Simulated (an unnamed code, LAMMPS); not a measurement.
## Binding across the interface in a frame of Li+ BF4- in acetonitrile and trimethyl phosphate and ethylene carbonate on GaN(10-10) from 300 K (188 atoms)

How much energy holds the two parts of a frame of Li+ BF4- in acetonitrile and trimethyl phosphate and ethylene carbonate on GaN(10-10) from 300 K (188 atoms) together and how much does it hang on the functional?

Program: the unnamed code. Level of theory: Kohn-Sham DFT, PBEsol, PAW (set soft_2), plane waves. Results are calculated unless marked as measured.

## (1) Set-up

The cell holds 188 atoms: 50 N, 48 Ga, 22 C, 20 O, 2 P, 40 H, 1 B, 4 F and 1 Li. Cell: a = 9.567 Å, b = 10.370 Å, c = 22.813 Å, α = 90.0°, β = 90.0°, γ = 90.0°. It derives from GaN (GaN(10-10), 4 layers, 3 x 2 surface cells, a = 3.189 A, c = 5.185 A). 2 acetonitrile, 2 trimethyl phosphate, 4 ethylene carbonate, 1 Li+, 1 BF4- placed at random, at 1.23 g/cm³, on a fixed slab of GaN(10-10), 4 layers, 3 x 2 surface cells, a = 3.189 Å, c = 5.185 Å, filling the gap to the slab's periodic image; overlaps pushed apart, then 10 ps at 550 K with stiff harmonic cages for PF6 and BF4 with UFF radii; Joung-Cheatham ions (J. Phys. Chem. B 112, 9020 (2008)); MMFF94 bonds, angles, torsions, charges and radii (Halgren, J. Comput. Chem. 17, 490 (1996)) in harmonic and 12-6 forms; UFF radii (Rappe et al., J. Am. Chem. Soc. 114, 10024 (1992)) and scaled formal charges on the fixed solid; charges of ions scaled by 0.8. Snapshot after 30 ps at 300 K and fixed volume. Regions: solid, 96 atoms (48 N and 48 Ga); liquid, 92 atoms (22 C, 20 O, 2 P, 40 H, 2 N, 1 B, 4 F and 1 Li).

What the set-up can't give: The network of contacts between molecules at the start is that of the classical potential that made the cell, and needn't be the one that DFT or experiment would give. Sampling is at Γ alone, for a cell whose shortest periodic width is 10 Å. The liquid is relaxed first, so the results are those of a frozen frame at zero temperature.

## (2) Single point at the start

The forces at the start show how far the geometry lies from a minimum of this functional.

File input.yaml:

```yaml
crystal:
  lattice:
    - [9.567, 0.0, 0.0]
    - [0.0, 10.37, 0.0]
    - [0.0, 0.0, 22.8133]
  atoms:
    - { symbol: "N", position: [0.18333, 0.06196, 0.16141] }
    - { symbol: Ga, position: [0.18333, 0.25, 0.16141] }
    - { symbol: Ga, position: [0.18333, 0.0, 0.0] }
    - { symbol: "N", position: [0.18333, 0.31196, 0.0] }
    - { symbol: "N", position: [0.01667, 0.06196, 0.04035] }
    - { symbol: Ga, position: [0.01667, 0.25, 0.04035] }
    - { symbol: Ga, position: [0.01666, 0.0, 0.12106] }
    - { symbol: "N", position: [0.01666, 0.31196, 0.12106] }
    - { symbol: "N", position: [0.18333, 0.06196, 0.40353] }
    - { symbol: Ga, position: [0.18333, 0.25, 0.40353] }
    - { symbol: Ga, position: [0.18333, 0.0, 0.24212] }
    - { symbol: "N", position: [0.18333, 0.31196, 0.24212] }
    - { symbol: "N", position: [0.01667, 0.06196, 0.28247] }
    - { symbol: Ga, position: [0.01667, 0.25, 0.28247] }
    - { symbol: Ga, position: [0.01666, 0.0, 0.36318] }
    - { symbol: "N", position: [0.01666, 0.31196, 0.36318] }
    - { symbol: "N", position: [0.18333, 0.56196, 0.16141] }
    - { symbol: Ga, position: [0.18333, 0.75, 0.16141] }
    - { symbol: Ga, position: [0.18333, 0.5, 0.0] }
    - { symbol: "N", position: [0.18333, 0.81196, 0.0] }
    - { symbol: "N", position: [0.01667, 0.56196, 0.04035] }
    - { symbol: Ga, position: [0.01667, 0.75, 0.04035] }
    - { symbol: Ga, position: [0.01666, 0.5, 0.12106] }
    - { symbol: "N", position: [0.01666, 0.81196, 0.12106] }
    - { symbol: "N", position: [0.18333, 0.56196, 0.40353] }
    - { symbol: Ga, position: [0.18333, 0.75, 0.40353] }
    - { symbol: Ga, position: [0.18333, 0.5, 0.24212] }
    - { symbol: "N", position: [0.18333, 0.81196, 0.24212] }
    - { symbol: "N", position: [0.01667, 0.56196, 0.28247] }
    - { symbol: Ga, position: [0.01667, 0.75, 0.28247] }
    - { symbol: Ga, position: [0.01666, 0.5, 0.36318] }
    - { symbol: "N", position: [0.01666, 0.81196, 0.36318] }
    [... 150 atom lines left out ...]
    - { symbol: B, position: [0.01578, 0.22256, 0.55967] }
    - { symbol: F, position: [0.05869, 0.34481, 0.58787] }
    - { symbol: F, position: [0.14477, 0.20986, 0.53361] }
    - { symbol: F, position: [0.90078, 0.26827, 0.52819] }
    - { symbol: F, position: [0.98827, 0.1259, 0.60021] }
    - { symbol: Li, position: [0.52045, 0.71994, 0.81143] }
kpoints:
  mp_grid: { grid: [1, 1, 1] }
hamiltonian:
  xc: pbesol
scf:
  occupations: { method: fermi_dirac, width: 0.05 }
output:
  forces: true
```

Command:

```
> dft run input.yaml --threads 4 --pin off --max-ram 8192MiB --backend cpu --events-out ev --progress --plain --runs-dir out
```

Numbers of over 12 decimals in the logs are rounded to 6 here.

The log of the run:

```text
[...]
Pseudopotentials: kind: paw
Pseudopotential: N, paw, valence charge 5, recommended cutoff 420 eV (normal), N.paw
Pseudopotential: Ga, paw, valence charge 13, recommended cutoff 420 eV (normal), Ga.paw
Pseudopotential: C, paw, valence charge 4, recommended cutoff 420 eV (normal), C.paw
Pseudopotential: O, paw, valence charge 6, recommended cutoff 420 eV (normal), O.paw
Pseudopotential: P, paw, valence charge 5, recommended cutoff 420 eV (normal), P.paw
Pseudopotential: H, paw, valence charge 1, recommended cutoff 420 eV (normal), H.paw
Pseudopotential: B, paw, valence charge 3, recommended cutoff 420 eV (normal), B.paw
Pseudopotential: F, paw, valence charge 7, recommended cutoff 420 eV (normal), F.paw
Pseudopotential: Li, paw, valence charge 3, recommended cutoff 420 eV (normal), Li.paw
[... 3 lines on functional and potentials left out ...]
Crystal: 188 atoms, lattice volume = 2263.303 Å³
Basis set: ecut = 420 eV, 44237 PW (Γ), exchange–correlation on 128×144×320 points (8 copies of the dense FFT grid, shifted against one another)
Bands: 771, of which v1, the nominal top of the filled ones, is band 583 counted from 1 (582 counted from 0)
Symmetry: 1 space group operations
Space group: P1 (ITA 1), of the structure as read, at distance tolerance 1.3e-4 Å
k-points: 1
[... 26 lines on functional and potentials left out ...]
Initial density: superposition of atomic densities (neutral atoms: chi_scale 0, normalization atom), corrected by the library's trained network
Initial wavefunctions: pseudopotential atomic-orbital guess
[...]
SCF iter   1: F=—  HF=-220930.208635 eV  |F-HF|=—  |Δ(HF+E_count)|=         —  Δρ=1.02e-2  dr2=2.09e0  ethr=1.77e-3  ⟨swp⟩=8.0  Hψ=3675  notcnv=0  defer=27
preconditioner: auto → LDOS  [insulator: Δε(μ)=0.425 eV  Ē_g=16.329 eV  σ=0.050 eV  W_gap=0.97  n_scr=562 (ndim 8)  ℏωp=26.6 eV  f_vac=0.195  D(μ)=1.15/eV (n_scr^D=2)  ε∞_Penn≈3.7  β→1.0]
SCF iter   2: F=—  HF=-220931.227889 eV  |F-HF|=—  |Δ(HF+E_count)|=    1.02e0  Δρ=1.56e-2  dr2=5.89e0  ethr=1.79e-4  ⟨swp⟩=3.0  Hψ=1604  notcnv=0  defer=175  recentre
preconditioner: auto → Resta (q_TF=auto, 2.443 Å⁻¹)  ε∞=3.6  [insulator: Δε(μ)=0.668 eV  Ē_g=16.432 eV  σ=0.050 eV  W_gap=1.00  n_scr=562 (ndim 8)  ℏωp=26.6 eV  f_vac=0.192  D(μ)=0.11/eV (n_scr^D=0)  ε∞_Penn≈3.6  β→0.5]
SCF iter   3: F=—  HF=-220929.678271 eV  |F-HF|=—  |Δ(HF+E_count)|=    1.55e0  Δρ=1.70e-3  dr2=4.46e-2  ethr=1.79e-4  ⟨swp⟩=3.0  Hψ=1203  notcnv=0  defer=175
SCF iter   4: F=—  HF=-220929.681276 eV  |F-HF|=—  |Δ(HF+E_count)|=   3.01e-3  Δρ=6.99e-4  dr2=1.33e-2  ethr=3.82e-6  ⟨swp⟩=3.0  Hψ=1455  notcnv=0  defer=80
automatic band count: iteration 4 solves 676 bands in place of 771: the levels show a gap, and the empty bands left out lie too high to hold charge; the band table lists the bands solved (type scf.n_extra_bands for more)
SCF iter   5: F=—  HF=-220929.681158 eV  |F-HF|=—  |Δ(HF+E_count)|=   1.18e-4  Δρ=2.16e-4  dr2=1.88e-3  ethr=1.14e-6  ⟨swp⟩=3.0  Hψ=1157  notcnv=0  defer=80
SCF iter   6: F=—  HF=-220929.681665 eV  |F-HF|=—  |Δ(HF+E_count)|=   5.07e-4  Δρ=1.37e-4  dr2=7.21e-4  ethr=1.61e-7  ⟨swp⟩=3.0  Hψ=1264  notcnv=0  defer=80
[...]
SCF iter  11: F=—  HF=-220929.683116 eV  |F-HF|=—  |Δ(HF+E_count)|=   1.21e-6  Δρ=4.49e-6  dr2=5.91e-7  ethr=1.17e-10  ⟨swp⟩=3.0  Hψ=1279  notcnv=0  defer=80
SCF iter  12: F=-220929.683116 eV  HF=-220929.683116 eV  |F-HF|=5.75e-8  |Δ(HF+E_count)|=   9.17e-8  Δρ=1.37e-6  dr2=6.50e-8  ethr=8.58e-12  ⟨swp⟩=3.0  Hψ=2745  notcnv=0
SCF 1 converged in 12 iterations: F = -220929.683116 eV  dr2 = 6.50e-8
[...]
SCF converged after 12 iterations
Free energy (F): -220929.683116 eV
Harris-Foulkes:  -220929.683116 eV  (|F-HF|=5.75e-8)
Internal energy: -220929.675146 eV  (E = F + TS)
E sigma→0 (E₀):  -220929.679131 eV
Entropy (-TS):   -0.007970 eV (-0.042 meV/atom)
Fermi energy:    5.174697 eV
--- Per-component energies (eV) ---
[...]
Σ components = -220929.683116   (vs F -220929.683116, Δ=0.00e0)
--- Forces (eV/Å), atoms counted from 1 ---
  atom   1  N      0.01382137    -0.01299551    -0.31971135
  atom   2  Ga    -0.00272403     0.18510663    -0.21034353
  atom   3  Ga    -0.08988442    -1.92749421     1.56693877
  atom   4  N      0.04991352     0.68719466     0.44918225
[...]
atom 188  Li    -0.13214976    -0.50370349     0.14998489
  max |Σ_I F_I| component: 2.97e-4 eV/Å
```

The job ended after 85 s (4 threads of Arm Neoverse V1, shared host; peak memory 4.2 GiB).

The r.m.s. force at the start is 0.91 eV/Å.

## (3) Relaxation

The atoms are relaxed in the fixed cell, aiming at the force tolerance of the input.

File input.yaml:

```yaml
crystal:
  lattice:
    - [9.567, 0.0, 0.0]
    - [0.0, 10.37, 0.0]
    - [0.0, 0.0, 22.8133]
  atoms:
    [... the 188 atom lines of step 2 ...]
kpoints:
  mp_grid: { grid: [1, 1, 1] }
hamiltonian:
  xc: pbesol
scf:
  occupations: { method: fermi_dirac, width: 0.05 }
output:
  forces: true
relax:
  f_tol: 0.15
  max_steps: 60
```

The log of the run:

```text
[...]
Crystal: 188 atoms, lattice volume = 2263.303 Å³
Basis set: ecut = 420 eV, 44237 PW (Γ), exchange–correlation on 128×144×320 points (8 copies of the dense FFT grid, shifted against one another)
Bands: 771, of which v1, the nominal top of the filled ones, is band 583 counted from 1 (582 counted from 0)
Symmetry: 1 space group operations
[...]
k-points: 1
[...]
SCF iter   1: F=—  HF=-220930.208634 eV  |F-HF|=—  |Δ(HF+E_count)|=         —  Δρ=1.02e-2  dr2=2.09e0  ethr=1.77e-3  ⟨swp⟩=8.0  Hψ=3675  notcnv=0  defer=27
[...]
SCF iter   8: F=-220929.683090 eV  HF=-220929.683103 eV  |F-HF|=1.30e-5  |Δ(HF+E_count)|=   7.70e-5  Δρ=3.87e-5  dr2=4.57e-5  ethr=8.58e-9  ⟨swp⟩=2.0  Hψ=2521  notcnv=0
SCF 1 converged in 8 iterations: F = -220929.683090 eV  dr2 = 4.57e-5
[...]
relax step   1: F+E_penalty+E_count = -220929.68309020 eV  Δ(F+E_penalty+E_count) = +0.000e0 eV  max|allowed force component| = 6.047e0 eV/Å  Δτ_max = 0.0000 Å  (8 SCF iters, dr2 threshold 1.00e-4 eV, accepted)
[...]
relax step   2: F+E_penalty+E_count = -220937.29780547 eV  Δ(F+E_penalty+E_count) = -7.615e0 eV  max|allowed force component| = 2.613e0 eV/Å  Δτ_max = 0.1936 Å  (8 SCF iters, dr2 threshold 1.00e-4 eV, accepted)
[...]
relax step   3: F+E_penalty+E_count = -220939.72303159 eV  Δ(F+E_penalty+E_count) = -2.425e0 eV  max|allowed force component| = 1.235e0 eV/Å  Δτ_max = 0.1942 Å  (8 SCF iters, dr2 threshold 1.00e-4 eV, accepted)
relax step   4: F+E_penalty+E_count = -220940.31191935 eV  Δ(F+E_penalty+E_count) = -5.889e-1 eV  max|allowed force component| = 8.471e-1 eV/Å  Δτ_max = 0.1931 Å  (8 SCF iters, dr2 threshold 1.00e-4 eV, accepted)
relax step   5: F+E_penalty+E_count = -220940.65871275 eV  Δ(F+E_penalty+E_count) = -3.468e-1 eV  max|allowed force component| = 4.055e-1 eV/Å  Δτ_max = 0.1949 Å  (7 SCF iters, dr2 threshold 1.00e-4 eV, accepted)
relax step   6: F+E_penalty+E_count = -220940.90835873 eV  Δ(F+E_penalty+E_count) = -2.496e-1 eV  max|allowed force component| = 4.844e-1 eV/Å  Δτ_max = 0.1958 Å  (8 SCF iters, dr2 threshold 3.77e-5 eV, accepted)
relax step   7: F+E_penalty+E_count = -220941.13279961 eV  Δ(F+E_penalty+E_count) = -2.244e-1 eV  max|allowed force component| = 3.250e-1 eV/Å  Δτ_max = 0.1973 Å  (8 SCF iters, dr2 threshold 5.38e-5 eV, accepted)
relax step   8: F+E_penalty+E_count = -220941.34752787 eV  Δ(F+E_penalty+E_count) = -2.147e-1 eV  max|allowed force component| = 1.805e-1 eV/Å  Δτ_max = 0.1913 Å  (8 SCF iters, dr2 threshold 4.75e-5 eV, accepted)
relax step   9: F+E_penalty+E_count = -220941.54228284 eV  Δ(F+E_penalty+E_count) = -1.948e-1 eV  max|allowed force component| = 2.467e-1 eV/Å  Δτ_max = 0.1961 Å  (11 SCF iters, accepted)
relax step  10: F+E_penalty+E_count = -220941.71070429 eV  Δ(F+E_penalty+E_count) = -1.684e-1 eV  max|allowed force component| = 5.203e-1 eV/Å  Δτ_max = 0.1955 Å  (11 SCF iters, accepted)
relax step  11: F+E_penalty+E_count = -220941.83256160 eV  Δ(F+E_penalty+E_count) = -1.219e-1 eV  max|allowed force component| = 5.083e-1 eV/Å  Δτ_max = 0.1952 Å  (7 SCF iters, dr2 threshold 1.00e-4 eV, accepted)
relax step  12: F+E_penalty+E_count = -220941.94340590 eV  Δ(F+E_penalty+E_count) = -1.108e-1 eV  max|allowed force component| = 3.854e-1 eV/Å  Δτ_max = 0.2000 Å  (7 SCF iters, dr2 threshold 1.00e-4 eV, accepted)
relax step  13: F+E_penalty+E_count = -220942.02793314 eV  Δ(F+E_penalty+E_count) = -8.453e-2 eV  max|allowed force component| = 5.323e-1 eV/Å  Δτ_max = 0.1947 Å  (7 SCF iters, dr2 threshold 8.54e-5 eV, accepted)
relax step  14: F+E_penalty+E_count = -220942.08074513 eV  Δ(F+E_penalty+E_count) = -5.281e-2 eV  max|allowed force component| = 5.325e-1 eV/Å  Δτ_max = 0.1237 Å  (7 SCF iters, dr2 threshold 1.00e-4 eV, accepted)
relax step  15: F+E_penalty+E_count = -220942.13587980 eV  Δ(F+E_penalty+E_count) = -5.513e-2 eV  max|allowed force component| = 3.404e-1 eV/Å  Δτ_max = 0.1406 Å  (7 SCF iters, dr2 threshold 1.00e-4 eV, accepted)
relax step  16: F+E_penalty+E_count = -220942.18185528 eV  Δ(F+E_penalty+E_count) = -4.598e-2 eV  max|allowed force component| = 2.721e-1 eV/Å  Δτ_max = 0.1818 Å  (8 SCF iters, dr2 threshold 4.73e-5 eV, accepted)
relax step  17: F+E_penalty+E_count = -220942.21747387 eV  Δ(F+E_penalty+E_count) = -3.562e-2 eV  max|allowed force component| = 3.827e-1 eV/Å  Δτ_max = 0.1639 Å  (8 SCF iters, dr2 threshold 3.03e-5 eV, accepted)
relax step  18: F+E_penalty+E_count = -220942.25901305 eV  Δ(F+E_penalty+E_count) = -4.154e-2 eV  max|allowed force component| = 5.869e-1 eV/Å  Δτ_max = 0.1938 Å  (7 SCF iters, dr2 threshold 9.36e-5 eV, accepted)
relax step  19: F+E_penalty+E_count = -220942.29793169 eV  Δ(F+E_penalty+E_count) = -3.892e-2 eV  max|allowed force component| = 6.510e-1 eV/Å  Δτ_max = 0.1932 Å  (7 SCF iters, dr2 threshold 1.00e-4 eV, accepted)
relax step  20: F+E_penalty+E_count = -220942.34038809 eV  Δ(F+E_penalty+E_count) = -4.246e-2 eV  max|allowed force component| = 7.343e-1 eV/Å  Δτ_max = 0.1926 Å  (7 SCF iters, dr2 threshold 1.00e-4 eV, accepted)
relax step  21: F+E_penalty+E_count = -220942.36952198 eV  Δ(F+E_penalty+E_count) = -2.913e-2 eV  max|allowed force component| = 1.048e0 eV/Å  Δτ_max = 0.1947 Å  (7 SCF iters, dr2 threshold 1.00e-4 eV, accepted)
relax step  22: F+E_penalty+E_count = -220942.39140753 eV  Δ(F+E_penalty+E_count) = -2.189e-2 eV  max|allowed force component| = 9.598e-1 eV/Å  Δτ_max = 0.1736 Å  (6 SCF iters, dr2 threshold 1.00e-4 eV, accepted)
relax step  23: F+E_penalty+E_count = -220942.42315642 eV  Δ(F+E_penalty+E_count) = -3.175e-2 eV  max|allowed force component| = 5.536e-1 eV/Å  Δτ_max = 0.1939 Å  (6 SCF iters, dr2 threshold 1.00e-4 eV, accepted)
relax step  24: F+E_penalty+E_count = -220942.45029486 eV  Δ(F+E_penalty+E_count) = -2.714e-2 eV  max|allowed force component| = 2.555e-1 eV/Å  Δτ_max = 0.1986 Å  (6 SCF iters, dr2 threshold 1.00e-4 eV, accepted)
relax step  25: F+E_penalty+E_count = -220942.47213079 eV  Δ(F+E_penalty+E_count) = -2.184e-2 eV  max|allowed force component| = 2.446e-1 eV/Å  Δτ_max = 0.1915 Å  (11 SCF iters, accepted)
relax step  26: F+E_penalty+E_count = -220942.48403813 eV  Δ(F+E_penalty+E_count) = -1.191e-2 eV  max|allowed force component| = 3.941e-1 eV/Å  Δτ_max = 0.1951 Å  (10 SCF iters, accepted)
relax step  27: F+E_penalty+E_count = -220942.50291671 eV  Δ(F+E_penalty+E_count) = -1.888e-2 eV  max|allowed force component| = 2.337e-1 eV/Å  Δτ_max = 0.1676 Å  (6 SCF iters, dr2 threshold 1.00e-4 eV, accepted)
relax step  28: F+E_penalty+E_count = -220942.51376645 eV  Δ(F+E_penalty+E_count) = -1.085e-2 eV  max|allowed force component| = 1.096e-1 eV/Å  Δτ_max = 0.0730 Å  (9 SCF iters, accepted)
[...]
relax step  29: F+E_penalty+E_count = -220942.52645614 eV  Δ(F+E_penalty+E_count) = -1.269e-2 eV  max|allowed force component| = 1.052e-1 eV/Å  Δτ_max = 0.1550 Å  (10 SCF iters, accepted)
SCF converged after 10 iterations
Free energy (F): -220942.526456 eV
[...]
Internal energy: -220942.526456 eV  (E = F + TS)
E sigma→0 (E₀):  -220942.526456 eV
Entropy (-TS):   -0.000000 eV (-0.000 meV/atom)
Fermi energy:    5.696793 eV
[...]
--- Forces (eV/Å), atoms counted from 1 ---
  atom   1  N      0.00170359     0.00002969    -0.00118520
  atom   2  Ga    -0.00247702    -0.00185490     0.00641798
  atom   3  Ga     0.00169054    -0.00322198    -0.00090163
  atom   4  N     -0.00234902     0.00266903     0.00047788
  atom   5  N      0.00036711     0.00158422    -0.00240051
  atom   6  Ga    -0.00564854    -0.00107809     0.00802074
  atom   7  Ga    -0.00067780    -0.00033485     0.00181276
  atom   8  N      0.00085121    -0.00130570    -0.00696757
  atom   9  N     -0.00058301     0.00238798     0.00136088
  atom  10  Ga    -0.00373513    -0.00190998     0.00279118
  atom  11  Ga    -0.00056015    -0.00074159    -0.00169874
  atom  12  N     -0.00006409     0.00028862    -0.00348279
  atom  13  N     -0.00124251     0.00006029    -0.00030015
  atom  14  Ga     0.00057221    -0.00453059     0.00641220
[...]
atom 187  F     -0.00041481     0.00536312     0.00061062
  atom 188  Li     0.00757555    -0.00458728     0.00245755
  max |Σ_I F_I| component: 4.33e-4 eV/Å
--- Relaxed structure (29 steps of the walk, 29 accepted, 0 SCFs on fresh bases) ---
  F+E_penalty+E_count = -220942.52645614 eV   max|allowed force component| = 1.052e-1 eV/Å
  atoms:
    - { symbol: N, position: [0.207603, 0.017893, 0.160416] }
    - { symbol: Ga, position: [0.208092, 0.206592, 0.160345] }
    - { symbol: Ga, position: [0.207827, -0.059839, 0.014040] }
    - { symbol: N, position: [0.208357, 0.266855, 0.00217692] }
[...]
- { symbol: Li, position: [0.477673, 0.792371, 0.805671] }
```

Elapsed: 29 min, on 4 threads; peak memory 4.3 GiB; 1.9 h of CPU time.

The relaxation converged after 29 steps, 12.8 eV below its start, with a largest force component of 0.11 eV/Å.

(Part 1 of 3 ends here.)

[Logs are printed without paths, hosts, clocks, repeated set-up lines and the standing remarks that a program may print on its own settings, such as how far it seeks lower states.]

[Hosts, paths, dates, database ids (printed as entryN), source tags and the programs' standing remarks are cut or masked in the printed files.]

[The MMFF94 radii named for the starting cell were scaled by 0.96; in molecules described by MMFF94, hydrogen bound to N, O or S took a small fixed 12-6 site in their place.]
